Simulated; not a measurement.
# Cost against accuracy in the optics of Ga2SeO (model structure)

How far do the settings move the optical read-outs of Ga2SeO (model structure)? The cell was made here by substitution or stacking, whether or not such a phase is known.

Program: an electronic-structure code. Level of theory: DFT, PBE, plane-wave PAW, default files, scalar-relativistic, independent-particle optical response without local fields. Results are calculated unless marked as measured.

### Step 1. The starting structure

The cell holds 4 atoms: 1 Se, 2 Ga and 1 O. Cell: a = 3.448 Å, b = 3.448 Å, c = 32.521 Å, α = 90.0°, β = 90.0°, γ = 120.0°. All S replaced by O in a single layer of Ga2SeS. Vacuum lies along c. The height across the vacuum is the one that the program set for its solve, not the one typed.

### Step 2. Relaxation

Spectra hang on bond lengths, so the cell is first brought to its minimum.

This step: DFT, PBE, plane-wave PAW, default files, scalar-relativistic, relaxation.

File input.yaml:

```yaml
crystal:
  lattice:
    - [3.44825111, 0.0, 0.0]
    - [-1.72412556, 2.98627306, 0.0]
    - [0.0, 0.0, 20.71316188]
  atoms:
    - { symbol: Se, position: [0.0, 0.0, 0.39474257] }
    - { symbol: Ga, position: [0.66666667, 0.33333333, 0.55916283] }
    - { symbol: Ga, position: [0.66666667, 0.33333333, 0.44870689] }
    - { symbol: O, position: [0.0, 0.0, 0.60525743] }
  periodic: [true, true, false]
kpoints:
  mp_grid: { grid: [9, 9, 1] }
scf:
  occupations: { method: fermi_dirac, width: 0.05 }
hamiltonian:
  xc: pbe
  pseudopotentials: { kind: paw }
output:
  forces: true
  stress: true
relax:
  f_tol: 0.02
  max_steps: 50
  cell: {}
```

The run is started by

```bash
dft run input.yaml --threads 4 --pin off --max-ram 8192MiB --backend cpu --events-out ev --progress --plain --runs-dir out
```

Numbers of over 12 decimals in the logs are rounded to 6 here.

What it wrote:

```text
[...]
cell:  # Å, volume = 337.6600 Å³
    - [3.462530, 2.8987048103359404e-9, 0]
    - [-1.731265, 2.998639, 0]
    - [0, 0, 32.520857]
  atoms:
    - { symbol: Se, position: [-2.775557561562891e-17, -5.551115123125783e-17, 0.246833] }
    - { symbol: Ga, position: [0.666667, 0.333333, 0.364141] }
    - { symbol: Ga, position: [0.666667, 0.333333, 0.287660] }
    - { symbol: O, position: [-2.7755575615628914e-17, -5.551115123125783e-17, 0.380217] }
[key lines of the parts left out:]
SCF converged after 9 iterations
Free energy (F): -13603.294443 eV
Fermi energy:    -4.781779 eV
P = ½ c Tr σ = 0.0342 N/m
```

Run time: 13 s. Hardware: 4 threads of Intel Xeon Platinum 8488C (Sapphire Rapids), shared host; peak memory 0.7 GiB.

With the open boundary the program solves in a cell lengthened to 32.5 Å along the normal; volumes below are of that cell.

Step by step:

```
step  energy less that of the first step (eV)  largest force component (eV/Å)  volume (Å³)
   1                                   0.0000                          4.4941       334.88
   2                                  -0.9691                          0.8673       340.96
   3                                  -1.0082                          0.1734       337.01
   4                                  -1.0098                          0.0293       337.41
   5                                  -1.0098                          0.0018       337.66
  6*                                  -1.0107                          0.0018       337.66
```

Relaxation steps marked * repeat the geometry before them on a plane-wave basis chosen anew for their cell, so energy and pressure can jump there.

The run keeps the 6 symmetry operations that it works with, so distortions that break them were not tested.

```
cell as run  before  after  change
      a (Å)   3.448  3.463  +0.4 %
      b (Å)   3.448  3.463  +0.4 %
```

The atoms that moved most (Å, along periodic axes as changes of fractional coordinates times the final cell, across vacuum about the mean position):

```
atom     dx     dy      dz  length
 Ga2  0.000  0.000   0.260   0.260
  O4  0.000  0.000  -0.172   0.172
 Se1  0.000  0.000  -0.149   0.149
 Ga3  0.000  0.000   0.061   0.061
```

Final coordinates:

```cif
data_structure
_symmetry_space_group_name_H-M 'P 1'
_symmetry_Int_Tables_number 1
_cell_length_a 3.4625
_cell_length_b 3.4625
_cell_length_c 32.5209
_cell_angle_alpha 90.000
_cell_angle_beta 90.000
_cell_angle_gamma 120.000
_cell_volume 337.66
loop_
_atom_site_label
_atom_site_type_symbol
_atom_site_fract_x
_atom_site_fract_y
_atom_site_fract_z
_atom_site_occupancy
Se1 Se 0.00000 0.00000 0.24683 1
Ga2 Ga 0.66667 0.33333 0.36414 1
Ga3 Ga 0.66667 0.33333 0.28766 1
O4 O 0.00000 0.00000 0.38022 1
```

The relaxation ends with a largest force component of 0.0018 eV/Å.

### Step 3. Spectrum

With the density converged, the vertical transitions are summed over the zone.

This step: DFT, PBE, plane-wave PAW, default files, scalar-relativistic, independent-particle optical response without local fields.

File input.yaml:

```yaml
crystal:
  lattice:
    - [3.4625296374, 2.9e-09, 0.0]
    - [-1.7312648212, 2.9986386259, 0.0]
    - [0.0, 0.0, 32.5208567467]
  atoms:
    - { symbol: Se, position: [0.0, 0.0, 0.2468333217] }
    - { symbol: Ga, position: [0.6666666667, 0.3333333333, 0.3641412791] }
    - { symbol: Ga, position: [0.6666666667, 0.3333333333, 0.2876597779] }
    - { symbol: O, position: [0.0, 0.0, 0.3802166328] }
  periodic: [true, true, false]
kpoints:
  mp_grid: { grid: [9, 9, 1] }
scf:
  occupations: { method: fixed }
hamiltonian:
  xc: pbe
  pseudopotentials: { kind: paw }
output:
  optics:
    e_range: [0, 10]
    de: 0.05
    sigma: 0.15
    nscf_kmesh: { grid: [15, 15, 1] }
    bands: { spectra_wanted_up_to: 10 }
```

What it wrote:

```text
[...]
Crystal: 4 atoms, lattice volume = 337.660 Å³
Basis set: ecut = 420 eV, 6547 PW (Γ)
Bands: 29, of which v1, the nominal top of the filled ones, is band 24 counted from 1 (23 counted from 0)
[...]
k-points: 12 of 81 (time reversal used)
[...]
SCF 1 converged in 14 iterations: F = -13603.294476 eV  dr2 = 4.40e-12
[...]
SCF converged after 14 iterations
Free energy (F): -13603.294476 eV
[...]
Fermi energy:    -4.993892 eV
[...]
(head of the table of spectra)
# eps_inf(xx yy zz) = 2.988222 2.988222 2.470077
# eps_inf_bands = all
# eps_inf_summed_bands(xx yy zz) = 2.957070 2.957070 2.435959
# eps_inf_completed(xx yy zz) = 2.988222 2.988222 2.470077
# k_sum = mesh_cells
# eps2_relative_error = 0.0004
# eps_inf_relative_error = 0.0039
# f_sum_n_eff(xx yy zz) = 14.873958 14.873958 14.313822 of n_electrons = 48.000000
# f_sum_n_eff_momentum_only(xx yy zz) = 14.776740 14.776740 14.195909
# n_bands = 57
# n_bands_set_by = photon_energy
# valid_up_to_ev = 15.608398
# evaluated_top_ev = 65.950000
# all_electron_strengths = true
# band_completion = completed
# lanczos_steps = 9
# wanted_up_to_ev = 10.000000
# change_inside_cells = 0.0003 (estimated)
```

Elapsed: 35 s, on 4 threads; peak memory 1.3 GiB; 2.2 min of CPU time.

Read-outs, printed or worked out from the files:

| Quantity | Value |
| --- | --- |
| static polarisability along x | 5.145 Å |
| onset (0.5 % absorbance, or the direct gap if higher) | 0.4448 eV |
| strongest absorbance peak | 5.688 eV |
| peak absorbance | 22.67 % |
| least direct gap on the mesh | 0.3917 eV |
| bands summed | 57 |
| spectra valid up to | 15.61 eV |
| program's estimate of the k-sum error in Im epsilon | 0.04 % |
| electrons in the f-sum | 14.87 |

The absorbance of the free sheet, E ∥ x or y has structure finer than the step of the table below, so its rows give means over 0.5 eV, whole bins alone (the curve runs from 0 to 10 eV). Peaks (eV: height): 2.90: 8.12, 4.40: 21.6, 5.70: 22.6, 6.50: 19.0.

Table of absorbance of the free sheet, E ∥ x or y by photon energy; means over each step:

```
photon energy (eV)  absorbance of the free sheet, E ∥ x or y (%)
               0.5                                         0.391
               1.0                                         0.192
               1.5                                         0.132
               2.0                                         0.294
               2.5                                          3.43
               3.0                                          7.11
               3.5                                          5.00
               4.0                                          11.5
               4.5                                          18.7
               5.0                                          12.4
               5.5                                          17.0
               6.0                                          17.6
               6.5                                          17.6
               7.0                                          16.6
               7.5                                          14.1
               8.0                                          9.28
               8.5                                          10.1
               9.0                                          8.36
               9.5                                          7.58
```

### Step 4. Functional LDA

Another local or semilocal functional on the same cell shows how much of the result is the choice of functional.

This step: DFT, LDA, plane-wave PAW, default files, scalar-relativistic, independent-particle optical response without local fields.

input.yaml: that of step 3 with these lines changed.

```diff
@@ -16,3 +16,3 @@
 hamiltonian:
-  xc: pbe
+  xc: lda
   pseudopotentials: { kind: paw }
```

What it wrote:

```text
[...]
Crystal: 4 atoms, lattice volume = 337.660 Å³
Basis set: ecut = 420 eV, 6547 PW (Γ)
Bands: 29, of which v1, the nominal top of the filled ones, is band 24 counted from 1 (23 counted from 0)
[...]
k-points: 12 of 81 (time reversal used)
[...]
SCF 1 converged in 13 iterations: F = -13352.930209 eV  dr2 = 2.44e-12
[...]
SCF converged after 13 iterations
Free energy (F): -13352.930209 eV
[...]
Fermi energy:    -5.296200 eV
[...]
(head of the table of spectra)
# eps_inf(xx yy zz) = 3.358194 3.358194 2.523774
# eps_inf_bands = all
# eps_inf_summed_bands(xx yy zz) = 3.327010 3.327010 2.489576
# eps_inf_completed(xx yy zz) = 3.358194 3.358194 2.523774
# k_sum = mesh_cells
# eps2_relative_error = 0.0004
# eps_inf_relative_error = 0.0039
# f_sum_n_eff(xx yy zz) = 14.889184 14.889184 14.329345 of n_electrons = 48.000000
# f_sum_n_eff_momentum_only(xx yy zz) = 14.852395 14.852395 14.283389
# n_bands = 56
# n_bands_set_by = photon_energy
# valid_up_to_ev = 15.699930
# evaluated_top_ev = 65.900000
# all_electron_strengths = true
# band_completion = completed
# lanczos_steps = 9
# wanted_up_to_ev = 10.000000
# change_inside_cells = 0.0003 (estimated)
```

Elapsed: 33 s, on 4 threads; peak memory 1.3 GiB.

Read-outs, printed or worked out from the files:

```
static polarisability along x                         : 6.103 Å
onset (0.5 % absorbance, or the direct gap if higher) : 0.3327 eV
strongest absorbance peak                             : 5.617 eV
peak absorbance                                       : 22.48 %
least direct gap on the mesh                          : 0.3083 eV
bands summed                                          : 56
spectra valid up to                                   : 15.70 eV
electrons in the f-sum                                : 14.89
```

The runs together. Absorbance of the free sheet against photon energy; read off at these points:

```
photon energy (eV)  base run (%)  functional LDA (%)
             0.000             0                   0
             0.250        0.0528               0.224
             0.500         0.576               0.626
             0.750         0.307               0.269
             1.000         0.178               0.182
             1.250         0.142               0.156
             1.500         0.130               0.148
             1.750         0.129               0.149
             2.000         0.146               0.209
             2.250          1.29                2.38
             2.500          3.24                3.88
             2.750          6.35                7.91
             2.900          8.12                7.60
             3.000          7.70                6.70
             3.250          5.33                4.49
             3.500          4.12                3.94
             3.750          7.95                9.26
             4.000          9.65                13.9
             4.250          19.0                22.0
             4.400          21.6                20.5
             4.500          20.1                18.2
             4.750          13.4                11.8
             5.000          11.9                10.7
             5.250          12.7                12.8
             5.500          16.3                19.7
             5.600          21.2                22.4
             5.700          22.6                21.4
             5.750          22.1                20.3
             6.000          17.6                16.3
             6.250          14.4                16.5
             6.500          19.0                18.4
             6.750          17.5                17.4
             7.000          16.7                15.6
             7.250          15.5                15.8
             7.500          14.8                13.5
             7.750          10.8                10.2
             8.000          8.59                8.97
             8.250          10.3                10.7
             8.350          11.0                10.3
             8.500          10.3                8.80
             8.750          8.88                8.77
             9.000          8.15                7.92
             9.250          8.50                8.74
             9.500          7.29                7.32
             9.750          7.09                7.12
            10.000          7.22                7.53
```

The static polarisability goes from 5.15 to 6.10 Å, the least direct gap goes from 0.392 to 0.308 eV, the onset goes from 0.445 to 0.333 eV and the strongest peak goes from 5.69 to 5.62 eV, at about the same cost.

### Step 5. Sum at the mesh points, 15×15×1

Without k·p interpolation the sum runs over the mesh points alone, as most programs do it; it is cheaper and noisier.

This step: DFT, PBE, plane-wave PAW, default files, scalar-relativistic, independent-particle optical response without local fields.

input.yaml: that of step 4 with these lines changed.

```diff
@@ -16,3 +16,3 @@
 hamiltonian:
-  xc: lda
+  xc: pbe
   pseudopotentials: { kind: paw }
@@ -24,2 +24,3 @@
     nscf_kmesh: { grid: [15, 15, 1] }
+    kdotp_interpolation: "off"
     bands: { spectra_wanted_up_to: 10 }
```

What it wrote:

```text
[...]
Crystal: 4 atoms, lattice volume = 337.660 Å³
Basis set: ecut = 420 eV, 6547 PW (Γ)
Bands: 29, of which v1, the nominal top of the filled ones, is band 24 counted from 1 (23 counted from 0)
[...]
k-points: 12 of 81 (time reversal used)
[...]
SCF 1 converged in 14 iterations: F = -13603.294476 eV  dr2 = 4.40e-12
[...]
SCF converged after 14 iterations
Free energy (F): -13603.294476 eV
[...]
Fermi energy:    -4.993892 eV
[...]
(head of the table of spectra)
# eps_inf(xx yy zz) = 3.252904 3.252904 2.468219
# eps_inf_bands = all
# eps_inf_summed_bands(xx yy zz) = 3.221753 3.221753 2.434101
# eps_inf_completed(xx yy zz) = 3.252904 3.252904 2.468219
# k_sum = mesh_points (output.optics.kdotp_interpolation: off)
# eps_inf_relative_error = 0.1230
# f_sum_n_eff(xx yy zz) = 14.867952 14.867952 14.306735 of n_electrons = 48.000000
# f_sum_n_eff_momentum_only(xx yy zz) = 14.782820 14.782820 14.195455
# n_bands = 57
# n_bands_set_by = photon_energy
# valid_up_to_ev = 15.895269
# evaluated_top_ev = 65.950000
# all_electron_strengths = true
# band_completion = completed
# lanczos_steps = 9
# wanted_up_to_ev = 10.000000
```

Run time: 20 s. Hardware: 4 threads; peak memory 1.1 GiB.

Read-outs, printed or worked out from the files:

```
static polarisability along x : 5.830 Å
least direct gap on the mesh  : 0.3917 eV
bands summed                  : 57
spectra valid up to           : 15.90 eV
electrons in the f-sum        : 14.87
```

The sum runs over mesh points 0.14 Å⁻¹ apart with no interpolation, so peaks are partly noise of the mesh and static values carry its error.

The absorbance of the free sheet has structure finer than the step of the table below, so its rows give means over 0.5 eV, whole bins alone (the curve runs from 0 to 10 eV). Peaks (eV: height): base run 2.90: 8.12, 4.40: 21.6, 5.70: 22.6, 6.50: 19.0; sum at the mesh points, 15×15×1 2.90: 8.46, 4.35: 19.4, 5.85: 21.0, 6.45: 19.4, 6.90: 20.3.

The runs together. Table of absorbance of the free sheet by photon energy; means over each step:

```
photon energy (eV)  base run (%)  sum at the mesh points, 15×15×1 (%)
               0.5         0.391                                0.544
               1.0         0.192                                0.189
               1.5         0.132                               0.0700
               2.0         0.294                                0.357
               2.5          3.43                                 3.42
               3.0          7.11                                 7.01
               3.5          5.00                                 5.28
               4.0          11.5                                 11.8
               4.5          18.7                                 17.9
               5.0          12.4                                 12.7
               5.5          17.0                                 17.1
               6.0          17.6                                 18.0
               6.5          17.6                                 16.6
               7.0          16.6                                 18.1
               7.5          14.1                                 12.5
               8.0          9.28                                 10.4
               8.5          10.1                                 9.99
               9.0          8.36                                 8.08
               9.5          7.58                                 8.09
```

The static polarisability goes from 5.15 to 5.83 Å and the least direct gap stays at 0.392 eV, in 56 % of the base run's time.

### Step 6. Another setting tried

In this try the input is made faulty on purpose, to show what that does.

input.yaml: that of step 5 with these lines changed.

```diff
@@ -15,2 +15,3 @@
   occupations: { method: fixed }
+  max_iter: 60
 hamiltonian:
@@ -22,5 +23,4 @@
     de: 0.05
-    sigma: 0.15
+    sigma: "100 fs"
     nscf_kmesh: { grid: [15, 15, 1] }
-    kdotp_interpolation: "off"
     bands: { spectra_wanted_up_to: 10 }
```

What it wrote:

```text
Error: YAML parse error: error: line 24 column 12: expected [energy], got [time] (`fs`)
  --> <input>:24:12
   |
22 |     e_range: [0, 10]
23 |     de: 0.05
24 |     sigma: "100 fs"
   |            ^ expected [energy], got [time] (`fs`)
25 |     nscf_kmesh: { grid: [15, 15, 1] }
26 |     bands: { spectra_wanted_up_to: 10 }
   |
```

Elapsed: 0.02 s, on 4 threads; peak memory 0.028 GiB.

The run ended with an error.

The program's message: “Error: YAML parse error: error: line 24 column 12: expected [energy], got [time] (`fs`)”

The change that led to it: output.optics.sigma = "100 fs".

The cure is to go back to the base run's input.

(Part 1 of 2 ends here.)

[Logs are printed without paths, hosts, clocks, repeated set-up lines and the standing remarks that a program may print on its own settings, such as how far it seeks lower states.]

[Hosts, paths, dates, database ids (printed as entryN), source tags and the programs' standing remarks are cut or masked in the printed files.]
